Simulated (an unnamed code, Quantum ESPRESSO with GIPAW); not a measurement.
**CClF3: from the crystal structure to its NMR spectrum**

What would the 13C NMR spectrum of CClF3 look like, and which site gives which line?

Main program and level: Quantum ESPRESSO with GIPAW 8.0dev (patched build); DFT, PBEsol, plane-wave PAW (pslibrary 1.0.0 recipes), scalar-relativistic, GIPAW; a patched development version of the program.

## Step 1: Set-up

It takes space group Cmc2_1 (No. 36, orthorhombic). The conventional cell has a = 7.172 Å, b = 9.553 Å, c = 4.679 Å, α = 90.00°, β = 90.00°, γ = 90.00°. Nearest to Cl lie 1 C at 1.74 Å. Nearest to F lie 1 C at 1.34 Å. Nearest to C lie 3 F at 1.34 Å and 1 Cl at 1.74 Å. Farther neighbours and most contacts between anions are not listed.

The cell is a computed entry of the Materials Project; it need not be the form that is stable at ambient conditions.

## Step 2: Ground state

The shielding is a linear response of the occupied states, which this run provides. It is converged far beyond what an energy needs, since the response uses the wavefunctions themselves. No empty states are asked for: the response is solved without them. The mesh has a spacing of 0.45 Å⁻¹ at most. The PAW files were made with ld1.x from the pslibrary 1.0.0 recipes, with GIPAW reconstruction switched on (the recipe of F slightly mended, as the packaged one fails to give a sound file).

File scf.in:

```
&control
  calculation = 'scf'
  prefix = 'x'
  outdir = './tmp/'
  pseudo_dir = './'
/
&system
  ibrav = 0
  nat = 10
  ntyp = 3
  ecutwfc = 55
  ecutrho = 330
  nbnd = 32
/
&electrons
  conv_thr = 1.0d-10
  mixing_beta = 0.7
  electron_maxstep = 100
/
ATOMIC_SPECIES
  Cl 35.450 Cl.pbesol-n-kjpaw_psl.1.0.0-gipaw.UPF
  F 18.998 F.pbesol-n-kjpaw_psl.1.0.0-gipaw.UPF
  C 12.011 C.pbesol-n-kjpaw_psl.1.0.0-gipaw.UPF
CELL_PARAMETERS angstrom
  3.58600805 -4.77626321 0.00000000
  3.58600805 4.77626321 0.00000000
  0.00000000 0.00000000 4.67918979
ATOMIC_POSITIONS crystal
  Cl 0.13393378 0.86606622 0.59625641
  Cl 0.86606622 0.13393378 0.09625641
  F 0.52654470 0.77641498 0.60579902
  F 0.47345530 0.22358502 0.10579902
  F 0.22358502 0.47345530 0.60579902
  F 0.77641498 0.52654470 0.10579902
  F 0.32541880 0.67458120 0.21629015
  F 0.67458120 0.32541880 0.71629015
  C 0.31036612 0.68963388 0.50135539
  C 0.68963388 0.31036612 0.00135539
K_POINTS automatic
  3 3 3 0 0 0
```

Launch:

```console
mpirun -np 4 pw.x -nk 4 -in scf.in > scf.out
```

What it wrote:

```text
using ibrav=0 with symmetry is DISCOURAGED, use correct ibrav instead

     bravais-lattice index     =            0
     lattice parameter (alat)  =      11.2866  a.u.
     unit-cell volume          =    1081.6749 (a.u.)^3
     number of atoms/cell      =           10
     number of atomic types    =            3
     number of electrons       =        64.00
     number of Kohn-Sham states=           32
     kinetic-energy cutoff     =      55.0000  Ry
     charge density cutoff     =     330.0000  Ry
     scf convergence threshold =      1.0E-10
     mixing beta               =       0.7000
     number of iterations used =            8  plain     mixing
     Exchange-correlation= SLA-PW-PSX-PSC
                           (   1   4  10   8   0   0   0)
[...]
Cl                7.00    35.45000     Cl( 1.00)
     F                 7.00    18.99800     F ( 1.00)
     C                 4.00    12.01100     C ( 1.00)

      4 Sym. Ops. (no inversion) found ( 2 have fractional translation)
[...]
number of k points=     8
[...]
Dense  grid:   109585 G-vectors     FFT dimensions: (  72,  72,  54)

     Smooth grid:    59637 G-vectors     FFT dimensions: (  54,  54,  48)

     Check: negative core charge=   -0.000005

     Initial potential from superposition of free atoms

     starting charge      63.9999, renormalised to      64.0000
     Starting wfcs are   40 randomized atomic wfcs

     Self-consistent Calculation

     iteration #  1     ecut=    55.00 Ry     beta= 0.70
     Davidson diagonalization with overlap
     ethr =  1.00E-02,  avg # of iterations =  2.0

     total energy              =    -544.42545546 Ry
     estimated scf accuracy    <       0.70981263 Ry

     iteration #  2     ecut=    55.00 Ry     beta= 0.70
     Davidson diagonalization with overlap
     ethr =  1.11E-03,  avg # of iterations =  5.0

     total energy              =    -544.62893261 Ry
     estimated scf accuracy    <       0.90613852 Ry

     iteration #  3     ecut=    55.00 Ry     beta= 0.70
     Davidson diagonalization with overlap
     ethr =  1.11E-03,  avg # of iterations =  3.0

     total energy              =    -544.77930014 Ry
     estimated scf accuracy    <       0.01190491 Ry

[...]
total energy              =    -544.78889067 Ry
[...]
iteration # 12     ecut=    55.00 Ry     beta= 0.70
     Davidson diagonalization with overlap
     ethr =  9.85E-12,  avg # of iterations =  3.0

     total energy              =    -544.78889068 Ry
     estimated scf accuracy    <          6.7E-10 Ry

     iteration # 13     ecut=    55.00 Ry     beta= 0.70
     Davidson diagonalization with overlap
     ethr =  1.05E-12,  avg # of iterations =  4.2

     End of self-consistent calculation
     [one-electron energies left out]

!    total energy              =    -544.78889068 Ry
     total all-electron energy =     -3190.327802 Ry
     estimated scf accuracy    <          7.2E-11 Ry

     The total energy is the sum of the following terms:
     one-electron contribution =    -263.30578913 Ry
     hartree contribution      =     161.25360177 Ry
     xc contribution           =     -86.78357905 Ry
     ewald contribution        =    -191.55412335 Ry
     one-center paw contrib.   =    -164.39900092 Ry

     convergence has been achieved in  13 iterations
[...]
JOB DONE.
```

Wall time 22 s (4 MPI ranks of Arm Neoverse V2, shared host); peak memory 0.91 GiB; 87 s of CPU time.

It converged in 13 cycles to an estimated accuracy of 7e-11 Ry, on 8 irreducible k-points.

## Step 3: Magnetic response

A uniform field breaks periodicity, so gipaw.x applies it as a wave of small q and takes the limit. It solves for the first-order states, builds the induced current and gets the field at each nucleus by Biot–Savart; the PAW spheres add what the smooth waves miss near the nuclei. pawproj makes the reconstruction use the PAW data sets' own projectors.

File nmr.in:

```
&inputgipaw
  job = 'nmr'
  prefix = 'x'
  tmp_dir = './tmp/'
  restart_mode = 'from_scratch'
  verbosity = 'low'
  q_gipaw = 0.01
  spline_ps = .true.
  conv_threshold = 1.0d-14
  use_nmr_macroscopic_shape = .false.
  pawproj(1) = .true.
  pawproj(2) = .true.
  pawproj(3) = .true.
/
```

Launch:

```console
mpirun -np 4 gipaw.x -in nmr.in > nmr.out
```

What it wrote:

```text
[banner, memory and clock lines left out]
[a note of our patched build left out]

     Parallelizing q-star over 1 images

     IMPORTANT: XC functional enforced from input :
     Exchange-correlation= PBESOL
                           (   1   4  10   8   0   0   0)
     Any further DFT definition will be discarded
     Please, verify this is what you really want

     Check: negative core charge=   -0.000005
[...]
alpha_pv=     51.2796 eV

     spline_ps is .false., expect some extrapolation errors

     q-space interpolation up to    66.00 Rydberg

     GIPAW job: nmr
     NMR macroscopic correction: no
[...]
Computing the magnetic susceptibility     isolve=0    ethr=  0.1000E-13
     Starting from scratch
     k-point #    1 of     8      pool #  1    cpu time:       1.0
[...]
End of magnetic susceptibility calculation

     f-sum rule (1st term):
           -57.1969         -0.0000          0.0000
             0.0000        -57.1687          0.0000
             0.0000          0.0000        -57.1997

     f-sum rule (2nd term):
            -2.5371          0.0000          0.0000
             0.0000         -2.5664          0.0000
             0.0000          0.0000         -2.5373

     f-sum rule (should be   -59.7184):
           -59.7340         -0.0000          0.0000
             0.0000        -59.7351          0.0000
             0.0000          0.0000        -59.7370

[... susceptibilities left out ...]
     Contributions to the NMR chemical shifts: -------------------------------

     Macroscopic shape contribution in ppm:                    0.00
             0.0000          0.0000          0.0000
             0.0000          0.0000          0.0000
             0.0000          0.0000          0.0000

     Core contribution in ppm:

     Atom  1  Cl  pos: (  0.600408  0.585482  0.467131)  core sigma:        1049.87
     Atom  2  Cl  pos: (  0.600408 -0.585482  0.075411)  core sigma:        1049.87
     Atom  3  F   pos: (  0.782308  0.199820  0.474608)  core sigma:         305.83
     Atom  4  F   pos: (  0.418509 -0.199820  0.082887)  core sigma:         305.83
     Atom  5  F   pos: (  0.418509  0.199820  0.474608)  core sigma:         305.83
     Atom  6  F   pos: (  0.782308 -0.199820  0.082887)  core sigma:         305.83
     Atom  7  F   pos: (  0.600408  0.279223  0.169450)  core sigma:         305.83
     Atom  8  F   pos: (  0.600408 -0.279223  0.561171)  core sigma:         305.83
     Atom  9  C   pos: (  0.600408  0.303298  0.392782)  core sigma:         199.99
     Atom 10  C   pos: (  0.600408 -0.303298  0.001062)  core sigma:         199.99

     Bare contribution in ppm:

     Atom  1  Cl  pos: (  0.600408  0.585482  0.467131)  bare sigma:          40.24
[...]
Atom  2  Cl  pos: (  0.600408 -0.585482  0.075411)  bare sigma:          40.24
[...]
Atom  3  F   pos: (  0.782308  0.199820  0.474608)  bare sigma:          66.01
[...]
Atom  4  F   pos: (  0.418509 -0.199820  0.082887)  bare sigma:          66.01
[...]
Atom  5  F   pos: (  0.418509  0.199820  0.474608)  bare sigma:          66.01
[...]
Atom  6  F   pos: (  0.782308 -0.199820  0.082887)  bare sigma:          66.01
[...]
Atom  7  F   pos: (  0.600408  0.279223  0.169450)  bare sigma:          66.35
[...]
Atom  8  F   pos: (  0.600408 -0.279223  0.561171)  bare sigma:          66.35
[...]
Atom  9  C   pos: (  0.600408  0.303298  0.392782)  bare sigma:         -70.15
[...]
Atom 10  C   pos: (  0.600408 -0.303298  0.001062)  bare sigma:         -70.15
[...]
Diamagnetic contribution in ppm:

     Atom  1  Cl  pos: (  0.600408  0.585482  0.467131)  dia sigma:          -8.15
[...]
Atom  2  Cl  pos: (  0.600408 -0.585482  0.075411)  dia sigma:          -8.15
[...]
Atom  3  F   pos: (  0.782308  0.199820  0.474608)  dia sigma:          42.73
[...]
Atom  4  F   pos: (  0.418509 -0.199820  0.082887)  dia sigma:          42.73
[...]
Atom  5  F   pos: (  0.418509  0.199820  0.474608)  dia sigma:          42.73
[...]
Atom  6  F   pos: (  0.782308 -0.199820  0.082887)  dia sigma:          42.73
[...]
Atom  7  F   pos: (  0.600408  0.279223  0.169450)  dia sigma:          42.74
[...]
Atom  8  F   pos: (  0.600408 -0.279223  0.561171)  dia sigma:          42.74
[...]
Atom  9  C   pos: (  0.600408  0.303298  0.392782)  dia sigma:           3.94
[...]
Atom 10  C   pos: (  0.600408 -0.303298  0.001062)  dia sigma:           3.94
[...]
Paramagnetic contribution in ppm:

     Atom  1  Cl  pos: (  0.600408  0.585482  0.467131)  para sigma:        -716.70
[...]
Atom  2  Cl  pos: (  0.600408 -0.585482  0.075411)  para sigma:        -716.70
[...]
Atom  3  F   pos: (  0.782308  0.199820  0.474608)  para sigma:          58.46
[...]
Atom  4  F   pos: (  0.418509 -0.199820  0.082887)  para sigma:          58.46
[...]
Atom  5  F   pos: (  0.418509  0.199820  0.474608)  para sigma:          58.46
[...]
Atom  6  F   pos: (  0.782308 -0.199820  0.082887)  para sigma:          58.46
[...]
Atom  7  F   pos: (  0.600408  0.279223  0.169450)  para sigma:          59.56
[...]
Atom  8  F   pos: (  0.600408 -0.279223  0.561171)  para sigma:          59.56
[...]
Atom  9  C   pos: (  0.600408  0.303298  0.392782)  para sigma:         -85.64
[...]
Atom 10  C   pos: (  0.600408 -0.303298  0.001062)  para sigma:         -85.64
[...]
Paramagnetic US occ-occ contribution in ppm:

     Atom  1  Cl  pos: (  0.600408  0.585482  0.467131)  para_oo sigma:          -2.66
[...]
Atom  2  Cl  pos: (  0.600408 -0.585482  0.075411)  para_oo sigma:          -2.66
[...]
Atom  3  F   pos: (  0.782308  0.199820  0.474608)  para_oo sigma:          -1.61
[...]
Atom  4  F   pos: (  0.418509 -0.199820  0.082887)  para_oo sigma:          -1.61
[...]
Atom  5  F   pos: (  0.418509  0.199820  0.474608)  para_oo sigma:          -1.61
[...]
Atom  6  F   pos: (  0.782308 -0.199820  0.082887)  para_oo sigma:          -1.61
[...]
Atom  7  F   pos: (  0.600408  0.279223  0.169450)  para_oo sigma:          -1.61
[...]
Atom  8  F   pos: (  0.600408 -0.279223  0.561171)  para_oo sigma:          -1.61
[...]
Atom  9  C   pos: (  0.600408  0.303298  0.392782)  para_oo sigma:          -0.39
[...]
Atom 10  C   pos: (  0.600408 -0.303298  0.001062)  para_oo sigma:          -0.39
[...]
Paramagnetic US L_R Q_R contribution in ppm:

     Atom  1  Cl  pos: (  0.600408  0.585482  0.467131)  para_lq sigma:         151.04
[...]
Atom  2  Cl  pos: (  0.600408 -0.585482  0.075411)  para_lq sigma:         151.04
[...]
Atom  3  F   pos: (  0.782308  0.199820  0.474608)  para_lq sigma:        -317.33
[...]
Atom  4  F   pos: (  0.418509 -0.199820  0.082887)  para_lq sigma:        -317.33
[...]
Atom  5  F   pos: (  0.418509  0.199820  0.474608)  para_lq sigma:        -317.33
[...]
Atom  6  F   pos: (  0.782308 -0.199820  0.082887)  para_lq sigma:        -317.33
[...]
Atom  7  F   pos: (  0.600408  0.279223  0.169450)  para_lq sigma:        -317.20
[...]
Atom  8  F   pos: (  0.600408 -0.279223  0.561171)  para_lq sigma:        -317.20
[...]
Atom  9  C   pos: (  0.600408  0.303298  0.392782)  para_lq sigma:         -26.72
[...]
Atom 10  C   pos: (  0.600408 -0.303298  0.001062)  para_lq sigma:         -26.72
[...]
Total NMR chemical shifts in ppm: ---------------------------------------
     (adopting the Simpson convention for anisotropy and asymmetry)-----------

     Atom  1  Cl  pos: (  0.600408  0.585482  0.467131)  Total sigma:         513.64
           290.1246          0.0000          0.0000
             0.0000        916.3701        164.3121
             0.0000        167.8853        334.4322

     Cl      1    anisotropy:    670.20    eta:    0.0005
[...]
Atom  2  Cl  pos: (  0.600408 -0.585482  0.075411)  Total sigma:         513.64
[... its tensor is left out ...]
     Atom  3  F   pos: (  0.782308  0.199820  0.474608)  Total sigma:         154.08
           180.2879        -76.3274         24.8994
           -88.1241        171.4989        -34.7061
            21.4044        -28.1358        110.4559

     F       3    anisotropy:    170.34    eta:    0.1350
[...]
Atom  4  F   pos: (  0.418509 -0.199820  0.082887)  Total sigma:         154.08
[... its tensor is left out ...]
     Atom  5  F   pos: (  0.418509  0.199820  0.474608)  Total sigma:         154.08
[... its tensor is left out ...]
     Atom  6  F   pos: (  0.782308 -0.199820  0.082887)  Total sigma:         154.08
[... its tensor is left out ...]
     Atom  7  F   pos: (  0.600408  0.279223  0.169450)  Total sigma:         155.67
           105.5704          0.0000          0.0000
             0.0000        116.7681         67.6524
             0.0000         55.2361        244.6702

     F       7    anisotropy:    170.60    eta:    0.1190
[...]
Atom  8  F   pos: (  0.600408 -0.279223  0.561171)  Total sigma:         155.67
[... its tensor is left out ...]
     Atom  9  C   pos: (  0.600408  0.303298  0.392782)  Total sigma:          21.02
            17.4157          0.0000         -0.0000
             0.0000         27.4863          3.1283
            -0.0000          3.1158         18.1490

     C       9    anisotropy:     11.13    eta:    0.0289
[...]
Atom 10  C   pos: (  0.600408 -0.303298  0.001062)  Total sigma:          21.02
[... its tensor is left out ...]
```

It took 4.3 min on 4 MPI ranks; peak memory 0.55 GiB; 17 min of CPU time.

The f-sum rule is met to 0.019 of 59.7 (0.03 %). Converged shieldings require that this miss be small, but a small miss does not prove them.

From the symmetric part of each tensor, with principal values σ11 ≤ σ22 ≤ σ33: σ_iso is their mean, the span is σ33 − σ11 and the skew 3(σ_iso − σ22)/span. (gipaw.x prints an anisotropy in another convention.)

```tsv
site	atom no.	atoms in cell	σ_iso (ppm)	span (ppm)	skew
Cl	1	2	513.6	670.3	1.00
F(1)	3	4	154.1	178.0	0.83
F(2)	7	2	155.7	177.4	0.85
C	9	2	21.0	11.2	0.96
```

The macroscopic shape term is switched off. For a spherical sample the valence susceptibility of this run would add about 7 ppm to every site, a rough estimate, since the susceptibility converges slowly and lacks part of the PAW terms. Differences within the crystal don't depend on it, but shieldings of different compounds can't be compared to better than a few ppm without it.

In this run the largest span is that of Cl (site symmetry m), with principal values 290.1, 290.4 and 960.4 ppm. On Cl the most shielded direction lies along its short bond to C: a field along the bond can't mix the bonding orbital with those across it, so the paramagnetic term is smallest there.

How the isotropic values are made up (ppm). The core part is that of the free atom's core; bare is the current of the smooth valence states; the last two are what the PAW spheres add to the diamagnetic and the paramagnetic current:

```tsv
site	core	bare	reconstruction, dia	reconstruction, para
Cl	1049.9	40.2	-8.1	-568.3
F(1)	305.8	66.0	42.7	-260.5
F(2)	305.8	66.4	42.7	-259.2
C	200.0	-70.1	3.9	-112.8
```

(Continued in part 2 of 2.)

[Banner, clock, file and message-heading lines were taken out of the pw.x and gipaw.x logs.]

[Logs are printed without paths, hosts, clocks, repeated set-up lines and the standing remarks that a program may print on its own settings, such as how far it seeks lower states.]

[Hosts, paths, dates, database ids (printed as entryN), source tags and the programs' standing remarks are cut or masked in the printed files.]

[Where no reference line passes its bar on scatter, no shift is given, so a measured shift of this compound may stand uncompared.]
